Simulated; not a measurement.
# Charge state −1 of V_Zn in ZnO (P6_3mc), part 2 of 2

Aim: the structure, spin and electronic states of V_Zn in ZnO (P6_3mc) with charge −1. The model is a cell of 72 host atoms with 1 Zn taken out.

Plane-wave PAW DFT, r2SCAN; relaxation and single points of a defect supercell at fixed charge in a uniform background.

So far: Set-up; Relaxing the atoms, r2SCAN.

## Step 3: Levels and charges at this geometry

Level of this step: plane-wave PAW DFT, r2SCAN; single point of a charged defect supercell on the structure relaxed with r2SCAN; PAW set soft_1.

The relaxed structure is kept and the sampling changed to a 2×2×2 shifted mesh. This run also reports how far each state near the gap is spread, and the spin density at the nuclei.

The sampling is now a 2×2×2 shifted mesh.

File qm1_M1.point/input.yaml:

```yaml
crystal:
  checkpoint: "../qm1_M1.relax.run"
  host: checkpoint
total_charge: -1
basis:
  ecutwfc: 500
  xc_grid: 2
hamiltonian:
  xc: r2scan
  pseudopotentials: { kind: paw, paw: { folder: soft_1 } }
kpoints:
  mp_grid: { grid: [2, 2, 2], shift: [0.5, 0.5, 0.5] }
magnetization:
  spin_polarized: true
  initial_magnetization: 1
  spin_locking: { lock_magnetization: hard }
scf:
  occupations: { method: fermi_dirac, width: 0.01 }
  max_iter: 60
output:
  forces: true
  eigenvalues: true
  charged_corrections:
    epsilon: [5.3, 5.3, 5.34]
    static_epsilon: [10.07, 10.07, 10.93]
    defect_position: [0.444444, 0.555556, 0.500209]
  eigenstates: { localisation: true }
  populations: true
  efg: {}
checkpoint:
  read: "../qm1_M1.relax.run"
  write: "../qm1_M1.point.run"
  compress: false
  write_wavefunctions: false
  write_every: 100000
```

On the command line:

```bash
$ dft run input.yaml --threads 4 --pin off --max-ram 15073MiB --backend cpu --events-out ev --progress --plain --runs-dir out
```

Numbers of over 12 decimals in the logs are rounded to 6 here.

Log:

```text
[...]
crystal.checkpoint: the structure is that of <dir>, a `relax` run, at its step 7: its result, under r2scan at a charge of -1 e; 71 atoms read, 0 with a starting moment; crystal.structure_sha256 for this input is
[...]
Crystal: 71 atoms, lattice volume = 850.248 Å³
Basis set: ecut = 500 eV, 21561 PW (Γ), exchange–correlation on 144×144×160 points (8 copies of the dense FFT grid, shifted against one another)
Bands: 390, of which v1, the nominal top of the filled ones, is band 319 counted from 1 (318 counted from 0)
Symmetry: 1 space group operations
[...]
k-points: 4 of 8 (time reversal used)
[...]
Stability of the state it starts from, as read at its close in the collinear treatment: not read, because the mixer in use, unlike msr1, does not test its closes by its own steps (another_mixer); its run was given moments
Starting moments: Σ|m| = 1 μB on 71 of 71 sites; this step starts from the density that it was given
[...]
SCF iter  16: F=-136879.214738 eV  HF=-136879.214738 eV  |F-HF|=7.60e-9  |Δ(HF+E_count)|=   9.92e-9  Δρ=8.09e-7 (↑7.92e-7 ↓8.09e-7)  dr2=1.36e-8  dr2_τ=1.57e-10  dr2_m=1.86e-10  M=1.000 μB ∫|m|=1.234 μB  ethr=9.61e-12  ⟨swp⟩=3.0  Hψ=7994  notcnv=0
SCF 1 converged in 16 iterations: F = -136879.214738 eV  dr2 = 1.36e-8
[...]
this state was not tested for a lower state beside it, because the mixer in use, unlike msr1, does not test its closes by its own steps (another_mixer; see scf.mixing.algorithm and scf.lower_state_search)
SCF converged after 16 iterations
Magnetization: 1.0000 μB (319.0000 up, 318.0000 down)
Absolute magnetization: 1.2388 μB (∫|ρ↑−ρ↓|, with the PAW one-centre terms)
[...]
Per-site moments (μB) at R_I (Å): [(0.00137161, 0.810426), (0.000981615, 0.805016), (0.00908199, 0.809593), [... 68 left out ...]
Free energy (F): -136879.214738 eV
[...]
Internal energy: -136879.211723 eV  (E = F + TS)
E sigma→0 (E₀):  -136879.213230 eV
Entropy (-TS):   -0.003015 eV (-0.042 meV/atom)
Fermi energy:    6.690652 (↑ 7.638144, ↓ 6.690652) eV
[...]
--- Forces (eV/Å), atoms counted from 1 ---
  atom   1  Zn     0.05052700     0.00705144     0.01140141
  atom   2  Zn     0.01582781    -0.00504603    -0.00730584
  [... 6 atoms left out ...]
  atom   9  Zn     0.03081743    -0.00819996    -0.02851295
  [... 1 atom left out ...]
  atom  11  O      0.02631170    -0.04489660     0.01452480
  [... 1 atom left out ...]
  atom  13  Zn    -0.01247227     0.02392265     0.01194801
  [... 19 atoms left out ...]
  atom  33  Zn     0.03655406    -0.01775693     0.12644235
  [... 1 atom left out ...]
  atom  35  O      0.02267876    -0.01019390    -0.02526445
  [... 1 atom left out ...]
  atom  37  Zn     0.01040498    -0.00309377    -0.01321876
  [... 1 atom left out ...]
  atom  39  O     -0.02490090     0.01247943     0.02776378
  atom  40  Zn     0.01974975    -0.02113176    -0.02298061
  [... 1 atom left out ...]
  atom  42  O      0.05776989    -0.00311237     0.01020571
  [... 1 atom left out ...]
  atom  44  Zn    -0.03090078    -0.00031300     0.01232916
  [... 27 atoms left out ...]
  max |Σ_I F_I| component: 4.96e-3 eV/Å
--- PAW observables at the nuclei: V_zz in 10²¹ V/m², potentials from the cell's mean, atoms counted from 1 ---
  [... 16 lines on atoms farther from the defect left out ...]
  atom   9  Zn V_zz =    -3.442274   η = 0.1828   by run symmetry: allowed
            electrostatic potential = -3945.417012 V   contact ρ = 169866.373939 e/Å³   contact ρ_s (e/Å³): all electrons -0.269071, valence -0.248635
  [... 2 lines on atoms farther from the defect left out ...]
  atom  11  O  V_zz =    -2.711650   η = 0.1747   by run symmetry: allowed
[...]
atom  13  Zn V_zz =    -4.523144   η = 0.4998   by run symmetry: allowed
[...]
atom  33  Zn V_zz =    -3.169442   η = 0.1653   by run symmetry: allowed
[...]
atom  35  O  V_zz =    -2.397762   η = 0.0523   by run symmetry: allowed
[...]
atom  37  Zn V_zz =    -4.504132   η = 0.4666   by run symmetry: allowed
[...]
atom  39  O  V_zz =    -7.116343   η = 0.0399   by run symmetry: allowed
[...]
atom  40  Zn V_zz =    -3.421699   η = 0.1774   by run symmetry: allowed
[...]
atom  42  O  V_zz =    -2.686119   η = 0.1757   by run symmetry: allowed
[...]
atom  44  Zn V_zz =    -4.522961   η = 0.4999   by run symmetry: allowed
[...]
F Makov-Payne    = n/a  (the rows are of the electrons' constant alone; dft place-levels tells what screens the charge)
[...]
--- Band table (eV; the first three rows and the last of 8) ---
[...]
[... further k-points left out ...]
--- Löwdin populations: 71 sites ---
  site symbol       q [e]    m [muB]
     0     Zn     10.5217     0.0004
     1     Zn     10.5198     0.0003
  [... 6 atoms left out ...]
     8     Zn     10.5069     0.0065
  [... 1 atom left out ...]
    10      O      7.2277     0.1800
  [... 1 atom left out ...]
    12     Zn     10.5128     0.0018
  [... 19 atoms left out ...]
    32     Zn     10.5053     0.0068
  [... 1 atom left out ...]
    34      O      7.2215     0.1924
  [... 1 atom left out ...]
    36     Zn     10.5124     0.0016
  [... 1 atom left out ...]
    38      O      7.3053     0.0249
    39     Zn     10.5068     0.0066
  [... 1 atom left out ...]
    41      O      7.2272     0.1811
  [... 1 atom left out ...]
    43     Zn     10.5128     0.0018
  [... 27 atoms left out ...]
  spilling = 0.009222 (of n_electrons = 637.000000)
```

It took 7.7 min on 4 threads of Arm Neoverse V2, shared host; peak memory 8.1 GiB.

The column dr2 measures how far the density is from self-consistency, as an energy; F and HF (Harris–Foulkes) agree once it is small.

Under r2SCAN at a 2×2×2 shifted mesh the largest force component on this structure is 0.13 eV/Å, so it isn't at rest in these settings.

States next to the filling edge at the first k-point, on the run's own zero (eigenstates.tsv). The participation number counts the atoms that a state is spread over, of 71; bands count from 0.

| spin | band | energy (eV) | occupation | participation | largest share on | share |
| --- | --- | --- | --- | --- | --- | --- |
| down | 312 | 6.232 | 1.00 | 34.7 | O11 | 0.09 |
| down | 313 | 6.277 | 1.00 | 33.4 | O39 | 0.10 |
| down | 314 | 6.299 | 1.00 | 39.1 | O42 | 0.08 |
| down | 315 | 6.388 | 1.00 | 34.5 | O11 | 0.08 |
| down | 316 | 6.431 | 1.00 | 21.2 | O11 | 0.16 |
| down | 317 | 6.584 | 1.00 | 7.7 | O39 | 0.33 |
| down | 318 | 6.715 | 0.08 | 8.4 | O35 | 0.29 |
| down | 319 | 9.328 | 0.00 | 69.4 | O7 | 0.02 |
| down | 320 | 10.158 | 0.00 | 58.6 | O62 | 0.03 |
| down | 321 | 10.271 | 0.00 | 58.2 | Zn34 | 0.03 |
| down | 322 | 10.496 | 0.00 | 66.5 | Zn1 | 0.02 |
| up | 313 | 6.185 | 1.00 | 48.9 | O42 | 0.07 |
| up | 314 | 6.237 | 1.00 | 40.9 | O39 | 0.09 |
| up | 315 | 6.267 | 1.00 | 36.3 | O35 | 0.09 |
| up | 316 | 6.299 | 1.00 | 33.1 | O39 | 0.12 |
| up | 317 | 6.451 | 1.00 | 43.7 | O39 | 0.07 |
| up | 318 | 6.506 | 1.00 | 5.2 | O39 | 0.42 |
| up | 319 | 9.307 | 0.00 | 69.5 | O7 | 0.02 |
| up | 320 | 10.140 | 0.00 | 58.6 | O62 | 0.02 |
| up | 321 | 10.251 | 0.00 | 58.3 | Zn34 | 0.03 |
| up | 322 | 10.479 | 0.00 | 66.6 | Zn1 | 0.02 |
| up | 323 | 11.069 | 0.00 | 56.2 | O19 | 0.03 |

Löwdin populations of the atoms near the centre, and their excess over far atoms of the same element, which can also hold differences between inequivalent host sites (the log counts sites from 0):

| atom | distance from the centre (Å) | electrons | excess |
| --- | --- | --- | --- |
| O42 | 2.15 | 7.227 | -0.089 |
| O35 | 2.16 | 7.222 | -0.095 |
| O11 | 2.16 | 7.228 | -0.089 |
| O39 | 2.21 | 7.305 | -0.011 |
| Zn44 | 3.16 | 10.513 | -0.007 |
| Zn13 | 3.16 | 10.513 | -0.007 |
| Zn37 | 3.17 | 10.512 | -0.008 |
| Zn40 | 3.17 | 10.507 | -0.013 |

The largest moments in the atoms' spheres: O35 0.16, O42 0.15, O11 0.15, O50 0.06, O27 0.05, O58 0.05 μB.

Isotropic hyperfine couplings from the contact spin densities (Fermi contact term with core polarisation, no dipolar part), the largest:

| atom | isotope | distance from the centre (Å) | contact spin density (e/Å³) | A (MHz) |
| --- | --- | --- | --- | --- |
| O35 | 17O | 2.16 | 0.191 | -17.2 |
| O42 | 17O | 2.15 | 0.183 | -16.5 |
| O11 | 17O | 2.16 | 0.183 | -16.4 |
| Zn69 | 67Zn | 3.19 | -0.380 | -15.8 |
| Zn6 | 67Zn | 3.21 | -0.379 | -15.8 |
| Zn30 | 67Zn | 3.21 | -0.368 | -15.3 |
| Zn61 | 67Zn | 3.20 | -0.367 | -15.2 |
| Zn45 | 67Zn | 3.19 | -0.359 | -14.9 |
| Zn14 | 67Zn | 3.20 | -0.356 | -14.8 |
| Zn33 | 67Zn | 3.18 | -0.279 | -11.6 |

From the caveats of place-levels on the r2SCAN run of this state at a 2×2×2 shifted mesh, each cut to its opening words:

- charge −1 (1 μB): it parts from the run at its places by a charge that spreads by about 2.9 Å along one vector (1.5 Å or more is wide), by its potential at epsilon [5.3, 5.3, [...]
- charge −1 (1 μB): flagged: stability check not made

## Step 4: What came out

```yaml
charge: −1
total_moment: 1.00 μB, locked in the input
energy_gained_in_the_first_finished_relaxation_of_this_state_as_set_up: 1.54 eV, from the randomly displaced start
largest_displacement_from_the_ideal_sites: 0.23 Å
atoms_nearest_to_the_centre: O 2.15, O 2.16, O 2.16, O 2.21, Zn 3.16, Zn 3.16, Zn 3.17, Zn 3.17, Zn 3.17, Zn 3.18, Zn 3.19, Zn 3.19, Zn 3.20, Zn 3.20 Å
correction_by_place_levels_image_charge_and_alignment_r2scan: 0.52 eV
states_at_the_filling_edge: filled in part
largest_moment_in_an_atom_s_sphere: 0.16 μB on O35; 2 others come within a tenth of that
```

In words: At charge −1 the cell relaxes by 1.54 eV from its start (a figure that depends in part on that start) in its first finished relaxation; after the last one (r2SCAN) atoms stand up to 0.23 Å from the ideal sites. place-levels (r2SCAN) holds charge −1 at 1 μB, and puts (0/−1) at 0.19 eV and (−1/−2) at 0.67 eV above the valence top, with a gap of 1.23 eV. The energy fell by 1.536 eV from the randomly displaced start; against the sites as typed, O39 ends farthest off, by 0.23 Å, once the mean shift is taken out. Against a neutral run at the same places, place-levels reads the difference in charge as wide (2.91 Å where it is widest against the cell, wide from 1.46 Å); the carrier so read can be that of either run. Under r2SCAN at a 2×2×2 shifted mesh, some levels at the filling edge are filled in part, under a smearing of 0.01 eV. Limits: r2SCAN makes the gap too small and tends to spread out bound carriers; force components of up to 0.13 eV/Å remain in a run at the final settings.

[Logs are printed without paths, hosts, clocks, repeated set-up lines and the standing remarks that a program may print on its own settings, such as how far it seeks lower states.]

[Hosts, paths, dates, database ids (printed as entryN), source tags and the programs' standing remarks are cut or masked in the printed files.]

[A defect's name tells the site on which it was built; relaxed atoms can leave that site.]

[For some hosts the program warned that the k-mesh of the response run may be too coarse for force constants and the static dielectric constant; such warnings are not shown here.]
